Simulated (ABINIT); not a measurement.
SnS2 (P6_3mc), treated twice.

The structure is hexagonal, space group P6_3mc (No. 186). Conventional cell: a = 3.676 Å, b = 3.676 Å, c = 12.339 Å, α = 90.00°, β = 90.00°, γ = 120.00°. Sn has 6 S at 2.58 Å nearest. Nearest to S lie 3 Sn at 2.58 Å. Nearest to S lie 3 Sn at 2.58 Å. Farther neighbours and most contacts between anions are not listed.

```
Sn S
1.0
     3.67585    0.00000    0.00000
    -1.83792    3.18338    0.00000
     0.00000    0.00000   12.33895
Sn S
2 4
Direct
  0.33333 0.66667 0.62500
  0.66667 0.33333 0.12500
  0.66667 0.33333 0.74340
  0.33333 0.66667 0.24340
  0.00000 0.00000 0.00659
  0.00000 0.00000 0.50659
```

The cell and positions are those that the Materials Project relaxed with its own functionals (PBE, PBE+U or r2SCAN), kept fixed. This is not the form that SnS2 usually takes at ambient conditions.

The first (ABINIT, G0W0 on PBEsol, norm-conserving files, 3×3×1 mesh, 167 bands, screening to 130.6 eV, Godby-Needs plasmon pole) moved the gap on the mesh from 1.90 eV to 3.00 eV.

Question: What gap does the second give (ABINIT, evGW0 on PBEsol, norm-conserving files, 3×3×1 mesh, 167 bands, screening to 130.6 eV, Godby-Needs plasmon pole, carried to self-consistency)?

3.15 eV, that is +0.14 eV from the first. Updating the levels in G widens the gap a little.

A denser mesh or path gives a starting gap of 1.32 eV: the GW mesh misses a band edge, so its gaps are not the fundamental one.

The 3×3×1 mesh is coarse for this cell, which bears on the long-range parts of exchange and screening.

Measured cost of this study's runs, whether or not they are used above (ABINIT, PBEsol, SnS2, 6 atoms, cutoff 38 Ha), on shared hosts:

| run | k-mesh | bands | screening cutoff | frequencies | hardware | runs | wall time |
| --- | --- | --- | --- | --- | --- | --- | --- |
| SCF | 6×6×2 | – | – | – | 8 MPI ranks of Arm Neoverse N1 | 1 | 90 s |
| states at fixed density | 3×3×1 | 183 | – | – | 3 MPI ranks × 2 threads of Arm Neoverse N1 | 1 | 1.7 min |
| screening | 3×3×1 | 167 | 4.8 Ha | plasmon pole | 8 MPI ranks of Arm Neoverse N1 | 1 | 59 s |
| G0W0 self-energy | 3×3×1 | 167 | 4.8 Ha | plasmon pole | 8 MPI ranks of Arm Neoverse N1 | 1 | 26 s |
| evGW0 self-energy, one cycle | 3×3×1 | 167 | 4.8 Ha | plasmon pole | 8 MPI ranks of Arm Neoverse N1 | 4 | 2.1 min each |

Each time is that of one step. Some steps read the files of earlier runs, which need not all be listed here.

[Paths, hosts, dates, memory and timing lines, banners, echoed tables and standing remarks are left out of the program output.]

[Logs are printed without paths, hosts, clocks, repeated set-up lines and the standing remarks that a program may print on its own settings, such as how far it seeks lower states.]

[Runs of the session that timed out or met a known fault of the program may be left out.]

[Hosts, paths, dates, database ids (printed as entryN), source tags and the programs' standing remarks are cut or masked in the printed files.]

[G0W0 gaps are taken among the corrected bands and points alone; a level outside them can change the order at an edge.]

[Where the unnamed code stands beside ABINIT at settings called matched, ABINIT's density can come from a denser mesh and the files from another edition; pairs whose starting gaps differed by over 0.03 eV were left out, so agreement reads better than it is.]
